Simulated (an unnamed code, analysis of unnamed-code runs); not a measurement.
# V_Al in Al2O3 (R-3c), charge 0, part 2 of 2

Wanted: the geometry of V_Al at charge 0 in Al2O3 (R-3c), and the states that it brings. We take a cell of 80 host atoms with 1 Al taken out.

unnamed code; plane-wave PAW DFT, PBE; relaxation and single points of a defect supercell.

So far: Set-up; Relaxing the atoms, PBE.

**2. Relaxing the atoms, PBE (continued)**

Level of this step: plane-wave PAW DFT, PBE; relaxation of all atoms of a defect supercell; PAW set soft_1 (unnamed code).

Step by step:

```csv
step,energy less that of the first step (eV),largest force component (eV/Å)
1,0.0000,2.0657
2,-2.0176,1.6324
3,-3.0525,0.3427
4,-3.1043,0.1559
5,-3.0984,0.2724
6,-3.1191,0.0319
7,-3.1197,0.0157
8,-3.1199,0.0094
```

Relaxation step 5 was tried and not accepted.

The atoms that moved most (Å, from the sites as typed, ahead of the random displacement, the mean shift of all atoms taken out):

```csv
atom,dx,dy,dz,length
O19,-0.108,-0.148,0.023,0.185
O25,-0.074,0.167,0.023,0.184
O48,0.182,-0.018,0.022,0.184
Al1,0.000,0.000,0.161,0.161
O17,0.037,-0.085,-0.105,0.140
O46,0.055,0.074,-0.105,0.140
O24,-0.092,0.010,-0.105,0.140
Al52,-0.084,0.026,-0.011,0.088
```

The largest force component ends at 0.0094 eV/Å, within the tolerance of 0.01 eV/Å. The energy fell by 3.12 eV, counted from the randomly displaced start.

Neighbours of the ideal centre at the end:

```csv
atom,distance (Å)
O25,2.043
O19,2.048
O48,2.053
O24,2.126
O46,2.130
O17,2.134
Al1,2.520
Al62,2.734
Al32,2.735
Al52,2.744
```

**3. Single point**

This run also reports how far each state near the gap is spread, and the spin density at the nuclei.

The input, q0_M3.point/input.yaml:

```yaml
crystal:
  checkpoint: "../q0_M3.relax_smeared.run"
  host: checkpoint
basis:
  ecutwfc: 420
  xc_grid: 2
hamiltonian:
  xc: pbe
  pseudopotentials: { kind: paw, paw: { folder: soft_1 } }
kpoints:
  mp_grid: { grid: [1, 1, 1] }
magnetization:
  spin_polarized: true
  initial_magnetization: 3
  spin_locking: { lock_magnetization: hard }
scf:
  occupations: { method: fermi_dirac, width: 0.01 }
  max_iter: 80
output:
  forces: true
  eigenvalues: true
  charged_corrections:
    epsilon: [3.29, 3.29, 3.26]
    static_epsilon: [9.66, 9.66, 11.75]
    defect_position: [0.426056, 0.426056, 0.426056]
  eigenstates: { localisation: true }
  populations: true
  efg: {}
  band_densities: [{ bands: [v1, v1] }, { bands: [c1, c1] }]
  write_density: true
  write_potential: true
  volumetric_format: npy
checkpoint:
  read: "../q0_M3.relax_smeared.run"
  write: "../q0_M3.point.run"
  compress: false
  write_wavefunctions: false
  write_every: 100000
```

On the command line:

```sh
> dft run input.yaml --threads 4 --pin off --max-ram 7536MiB --backend cpu --events-out ev --progress --plain --runs-dir out
```

Numbers of over 12 decimals in the logs are rounded to 6 here.

The program printed:

```text
[...]
crystal.checkpoint: the structure is that of <dir>, a `relax` run, at its step 8: its result, under pbe at a charge of 0 e; 79 atoms read, 0 with a starting moment; crystal.structure_sha256 for this input is
[...]
Crystal: 79 atoms, lattice volume = 700.532 Å³
Basis set: ecut = 420 eV, 13721 PW (Γ), exchange–correlation on 144×144×144 points (8 copies of the dense FFT grid, shifted against one another)
Bands: 271, of which v1, the nominal top of the filled ones, is band 191 counted from 1 (190 counted from 0)
Symmetry: 1 space group operations
[...]
k-points: 1
[...]
Stability of the state it starts from, as read at its close in the collinear treatment: not read negative (Ritz values of 1 − χ₀K, real part plus size of imaginary part, from 0.99 to 1.2, by its mixing steps under no symmetry); [...]
Starting moments: Σ|m| = 3 μB on 79 of 79 sites; this step starts from the density that it was given
[...]
SCF iter   1: F=—  HF=-44007.665373 eV  |F-HF|=—  |Δ(HF+E_count)|=         —  Δρ=8.72e-7 (↑1.80e-7 ↓8.72e-7)  dr2=7.46e-9  dr2_m=1.23e-9  M=3.000 μB ∫|m|=3.222 μB  β_m=0.30  ethr=6.29e-12  ⟨swp⟩=4.0  Hψ=1290  notcnv=0
[...]
spin=Collinear: Resta preconditioning applied to the charge; magnetization (m = ρ↑ − ρ↓) channel mixes plain (no charge-response kernel on spin).
SCF iter   2: F=—  HF=-44007.665373 eV  |F-HF|=—  |Δ(HF+E_count)|=   1.99e-9  Δρ=2.72e-6 (↑2.10e-7 ↓2.72e-6)  dr2=7.16e-8  dr2_m=1.09e-8  M=3.000 μB ∫|m|=3.222 μB  β_m=0.19  ethr=1.96e-12  ⟨swp⟩=7.0  Hψ=2315  notcnv=0  recentre
SCF iter   3: F=-44007.665373 eV  HF=-44007.665373 eV  |F-HF|=1.75e-10  |Δ(HF+E_count)|=   2.04e-9  Δρ=1.97e-7 (↑1.44e-7 ↓1.97e-7)  dr2=4.86e-10  dr2_m=7.43e-11  M=3.000 μB ∫|m|=3.222 μB  ethr=1.96e-12  ⟨swp⟩=7.0  Hψ=2238  notcnv=0
SCF 1 converged in 3 iterations: F = -44007.665373 eV  dr2 = 4.86e-10
[...]
SCF converged after 3 iterations
[...]
Magnetization: 3.0000 μB (192.0000 up, 189.0000 down)
Absolute magnetization: 3.2237 μB (∫|ρ↑−ρ↓|, with the PAW one-centre terms)
[...]
Per-site moments (μB) at R_I (Å): [(-0.0017682, 0.782665), (-0.000211945, 0.770565), (-3.5933278345601786e-5, 0.771185), [... 76 left out ...]
Free energy (F): -44007.665373 eV
[...]
Internal energy: -44007.662950 eV  (E = F + TS)
E sigma→0 (E₀):  -44007.664162 eV
Entropy (-TS):   -0.002423 eV (-0.031 meV/atom)
Fermi energy:    7.354061 (↑ 10.025322, ↓ 7.354061) eV
[...]
--- Forces (eV/Å), atoms counted from 1 ---
  atom   1  Al    -0.00000673    -0.00119778     0.00525391
  atom   2  Al    -0.00349015     0.00272393    -0.00446304
  [... 14 atoms left out ...]
  atom  17  O      0.00310427     0.00376758     0.00117618
  [... 1 atom left out ...]
  atom  19  O      0.00388680     0.00386587     0.00037349
  [... 4 atoms left out ...]
  atom  24  O     -0.00027476    -0.00633477    -0.00010944
  atom  25  O      0.00097917    -0.00386159    -0.00567650
  [... 6 atoms left out ...]
  atom  32  Al     0.00320266     0.00721864    -0.00943203
  [... 13 atoms left out ...]
  atom  46  O     -0.00217965     0.00271015    -0.00043913
  [... 1 atom left out ...]
  atom  48  O     -0.00298413    -0.00211743     0.00531406
  [... 3 atoms left out ...]
  atom  52  Al    -0.00481223    -0.00178600    -0.00923352
  [... 9 atoms left out ...]
  atom  62  Al     0.00329442    -0.00158800    -0.00464040
  [... 17 atoms left out ...]
  max |Σ_I F_I| component: 7.01e-6 eV/Å
--- PAW observables at the nuclei: V_zz in 10²¹ V/m², potentials from the cell's mean, atoms counted from 1 ---
  atom   1  Al V_zz =    +0.375153   η = 0.0154   by run symmetry: allowed
            electrostatic potential = -1230.843962 V   contact ρ = 10122.896047 e/Å³   contact ρ_s (e/Å³): all electrons -0.104515, valence -0.105979
  [... 30 lines on atoms farther from the defect left out ...]
  atom  17  O  V_zz =    +2.493737   η = 0.9023   by run symmetry: allowed
[...]
atom  19  O  V_zz =    +8.405950   η = 0.4876   by run symmetry: allowed
[...]
atom  24  O  V_zz =    +2.491289   η = 0.8904   by run symmetry: allowed
[...]
atom  25  O  V_zz =    +8.368935   η = 0.4894   by run symmetry: allowed
[...]
atom  32  Al V_zz =    -0.643763   η = 0.9398   by run symmetry: allowed
[...]
atom  46  O  V_zz =    +2.506970   η = 0.8954   by run symmetry: allowed
[...]
atom  48  O  V_zz =    +8.392029   η = 0.4879   by run symmetry: allowed
[...]
atom  52  Al V_zz =    -0.644137   η = 0.9315   by run symmetry: allowed
[...]
atom  62  Al V_zz =    -0.640924   η = 0.9458   by run symmetry: allowed
[...]
--- Band table (eV) ---
[...]
--- Löwdin populations: 79 sites ---
  site symbol       q [e]    m [muB]
     0     Al      1.7230    -0.0115
     1     Al      1.7260    -0.0015
  [... 14 atoms left out ...]
    16      O      6.7174     0.2362
  [... 1 atom left out ...]
    18      O      6.6114     0.4635
  [... 4 atoms left out ...]
    23      O      6.7177     0.2356
    24      O      6.6120     0.4624
  [... 6 atoms left out ...]
    31     Al      1.7077    -0.0127
  [... 13 atoms left out ...]
    45      O      6.7166     0.2378
  [... 1 atom left out ...]
    47      O      6.6115     0.4633
  [... 3 atoms left out ...]
    51     Al      1.7077    -0.0127
  [... 9 atoms left out ...]
    61     Al      1.7076    -0.0127
  [... 17 atoms left out ...]
  spilling = 0.007501 (of n_electrons = 381.000000)
--- Band densities, each state counted as filled ---
  window                                       electrons  max residual (eV)  cut levels
  bands: [v1, v1]                    1.000000 + 1.000000             3.7e-6           2
  bands: [c1, c1]                    1.000000 + 1.000000             3.7e-6           1
```

Wall time 14 s (4 threads of Arm Neoverse V2, shared host); peak memory 1.3 GiB.

In the SCF lines HF is the Harris–Foulkes energy and dr2 the Hartree energy of the density residual, in eV; the loop may stop once dr2 is under the threshold and the program's other checks hold. Hψ counts applications of the Hamiltonian.

From eigenstates.tsv, first k-point; energies on the run's zero. The participation number counts the atoms that a state is spread over, of 79; bands count from 0.

```csv
spin,band,energy (eV),occupation,participation,largest share on,share
down,183,6.906,1.00,35.8,O45,0.05
down,184,6.918,1.00,30.6,O8,0.10
down,185,6.918,1.00,30.3,O5,0.11
down,186,7.026,1.00,22.0,O25,0.09
down,187,7.310,0.99,7.9,O46,0.28
down,188,7.310,0.99,7.9,O24,0.30
down,189,7.391,0.02,12.4,O46,0.15
down,190,7.548,0.00,6.0,O25,0.36
down,191,7.549,0.00,6.0,O48,0.31
down,192,13.042,0.00,78.2,Al71,0.01
down,193,15.472,0.00,65.0,O56,0.02
up,186,6.836,1.00,28.4,O46,0.06
up,187,6.901,1.00,30.2,O46,0.10
up,188,6.901,1.00,30.2,O24,0.08
up,189,7.018,1.00,21.5,O46,0.14
up,190,7.019,1.00,21.3,O24,0.14
up,191,7.035,1.00,39.6,O24,0.06
up,192,13.012,0.00,78.3,O36,0.01
up,193,15.445,0.00,65.2,O56,0.02
up,194,15.530,0.00,64.9,O59,0.02
up,195,16.128,0.00,67.3,Al73,0.03
up,196,16.200,0.00,51.9,O15,0.04
```

Under PBE at the zone centre alone, the highest filled state is spin down, spread over 8 of 79 atoms, and the lowest empty one, 0.08 eV above it, is spin down, spread over 12 of 79 atoms.

Löwdin populations of the atoms near the centre, and their excess over far atoms of the same element, which can also hold differences between inequivalent host sites (the log counts sites from 0):

```csv
atom,distance from the centre (Å),electrons,excess
O25,2.04,6.612,-0.173
O19,2.05,6.611,-0.174
O48,2.05,6.612,-0.173
O24,2.13,6.718,-0.067
O46,2.13,6.717,-0.068
O17,2.13,6.717,-0.068
Al1,2.52,1.723,-0.002
Al62,2.73,1.708,-0.018
```

The largest moments in the atoms' spheres: O19 0.37, O48 0.37, O25 0.37, O46 0.19, O17 0.19, O24 0.19 μB.

Contact couplings A = (2/3) μ0 ge μB gN μN ρs / (2S h), for each element's most abundant magnetic isotope:

```csv
atom,isotope,distance from the centre (Å),contact spin density (e/Å³),A (MHz)
O48,17O,2.05,0.312,-9.4
O19,17O,2.05,0.312,-9.3
O25,17O,2.04,0.312,-9.3
Al70,27Al,5.81,-0.147,-8.5
Al62,27Al,2.73,-0.107,-6.2
Al32,27Al,2.73,-0.107,-6.2
Al52,27Al,2.74,-0.107,-6.2
Al1,27Al,2.52,-0.105,-6.0
Al33,27Al,3.55,-0.0893,-5.1
Al63,27Al,3.55,-0.0891,-5.1
```

Spin density in the bc plane at fractional x = 0.426, through the centre, with atoms of O and Al within 0.45 Å of it.

Ten even steps from '0' (0.00 e/Å³) to '9' (0.29 e/Å³), each cell a mean:
```
00000000000000000000000000000
00000000000000000000000000000
00000000000000000000000000000
00000000000000000000000000000
00000000000000000000000000000
00000000000000000000000000000
00000000000000000000000000000
00000000000000000000000000000
00000000000000000000000000000
00000000000000000000000000000
00010010000000000000000000000
00012111000000000000000000000
00001100000000000000000000000
00000000000000000000000000000
00000000000000001100000000000
00000000000000001451000000000
00000000000000001493000000000
00000000000000000022210000000
00000000000000000001331000000
00000000000000000000010000000
00000000000000000000000000000
00000000000000000000000000000
00000000000000000000000000000
00000000000000000000000000000
```
Columns run along b (10.4 Å), rows up along c (10.4 Å). Atoms in or near the plane, at fractional coordinates: O at (0.12, 0.28), O at (0.22, 0.03), Al at (0.43, 0.93), O at (0.12, 0.78), O at (0.21, 0.53), Al at (0.93, 0.43), O at (0.64, 0.26), O at (0.72, 0.03), Al at (0.92, 0.93), O at (0.62, 0.78), O at (0.72, 0.53).

Electrostatic potential energy in the bc plane at fractional x = 0.426, through the centre, with atoms of O and Al within 0.45 Å of it. With pseudopotentials it is smooth inside the atoms' cores, unlike the true potential.

Ten even steps from '0' (-22 eV) to '9' (15 eV), each cell a mean:
```
79999512654775689997314746765
58999887874798468999877755996
46888877886468557888877875587
46423765677754456226765677644
67500264457777677200554467776
88850056446778888720265457788
88887678767788888887787667888
98888899888889988888998888899
98877899999999998878899988999
99876789999999999877888888999
99972158999999999961268877789
99983016999999999981016744468
79998425999999999997214745764
58999888999999999999877755996
46888877789999999998878875587
46423765568999999756766677644
67500265446899999600454467876
88851056545789999830055457788
88888688766788988885367667888
98888999888889988888888888899
98878899999999998878899989999
99887788888999998877888888999
99984147877789999861268877889
99995003754457899982016744468
```
Columns run along b (10.4 Å; values clipped at the 3rd and 97th percentile), rows up along c (10.4 Å). Atoms in or near the plane, at fractional coordinates: O at (0.12, 0.28), O at (0.22, 0.03), Al at (0.43, 0.93), O at (0.12, 0.78), O at (0.21, 0.53), Al at (0.93, 0.43), O at (0.64, 0.26), O at (0.72, 0.03), Al at (0.92, 0.93), O at (0.62, 0.78), O at (0.72, 0.53).

Valence density in the bc plane at fractional x = 0.426, through the centre, with atoms of O and Al within 0.45 Å of it. It is the smooth field of the valence electrons, not physical close to the nuclei.

Ten even steps from '_' (0.0 e/Å³) to '@' (4.3 e/Å³), each cell a mean:
```
__________::++==::____________________..==++--..__________
____________......______________________........__________
__......________________________......____________________
__..--++--..____________________::====::__________________
____--##@@++..______......______..++@@##::..______....____
____..--##**::..____........______..++##==..______......__
________..::..________......________..::::..________....__
__________________________________________________________
__________________________________________________________
______..::..________________________......________________
______..==++::______________________::++++::______________
______..--##**::____________________..++@@**::____________
________..--==::______________________..==++--..__________
____________....________________________........__________
__......__________________________________________________
__..--++--..______________________..::..__________________
____::##@@++..____________________::**##--..______....____
____..--##**::______......________..==@@**::______......__
________..::..________....__________..----::________....__
__________________________________________________________
__________________________________________________________
______......________________________......________________
______..--++--..____________________::++++::______________
________::##%%==..__________________..++@@**::____________
```
Columns run along b (10.4 Å), rows up along c (10.4 Å). Atoms in or near the plane, at fractional coordinates: O at (0.12, 0.28), O at (0.22, 0.03), Al at (0.43, 0.93), O at (0.12, 0.78), O at (0.21, 0.53), Al at (0.93, 0.43), O at (0.64, 0.26), O at (0.72, 0.03), Al at (0.92, 0.93), O at (0.62, 0.78), O at (0.72, 0.53).

From the caveats of place-levels on the PBE run of this state at the zone centre alone, each cut to its opening words:

- charge 0 (3 μB): its only k-point is the zone centre, where a defect's energies can be off by tenths of an eV or more
- charge 0 (3 μB): its displacements don't fall off away from the defect: farther atoms stand 0.013 Å off the host's places

**4. What came out**

```yaml
charge: 0
total_moment: 3.00 μB, locked in the input
energy_gained_in_the_first_finished_relaxation_of_this_state_as_set_up: 3.12 eV, from the randomly displaced start
largest_displacement_from_the_ideal_sites: 0.18 Å
atoms_nearest_to_the_centre: O 2.04, O 2.05, O 2.05, O 2.13, O 2.13, O 2.13 Å
highest_filled_state_at_the_first_k_point: spin down, spread over 8 of 79 atoms
lowest_empty_state_at_the_first_k_point: 0.08 eV above it, spin down, spread over 12 of 79 atoms
largest_moment_in_an_atom_s_sphere: 0.37 μB on O19; 2 others come within a tenth of that
largest_contact_hyperfine_coupling: -9.4 MHz (17O, O48)
```

**Reading.** At charge 0 the cell relaxes by 3.12 eV from its start (a figure that depends in part on that start) in its first finished relaxation; after the last one (PBE) atoms stand up to 0.18 Å from the ideal sites; at the first k-point the highest filled state is spread over 8 of 79 atoms and the lowest empty one lies 0.08 eV above it. place-levels (PBE) holds charge 0 at 3 μB (lowest) and 1 μB (0.06 eV over the lowest), and puts (0/−1) at 0.62 eV above the valence top, with a gap of 5.85 eV. The energy fell by 3.120 eV from the randomly displaced start; against the sites as typed, O19 ends farthest off, by 0.18 Å, once the mean shift is taken out. Keep in mind: sampling at the zone centre alone can move energies of charged and open-shell states by tenths of an eV or more in cells of this size; PBE makes the gap too small and tends to spread out bound carriers.

[Logs are printed without paths, hosts, clocks, repeated set-up lines and the standing remarks that a program may print on its own settings, such as how far it seeks lower states.]

[Hosts, paths, dates, database ids (printed as entryN), source tags and the programs' standing remarks are cut or masked in the printed files.]

[A defect's name tells the site on which it was built; relaxed atoms can leave that site.]

[For some hosts the program warned that the k-mesh of the response run may be too coarse for force constants and the static dielectric constant; such warnings are not shown here.]
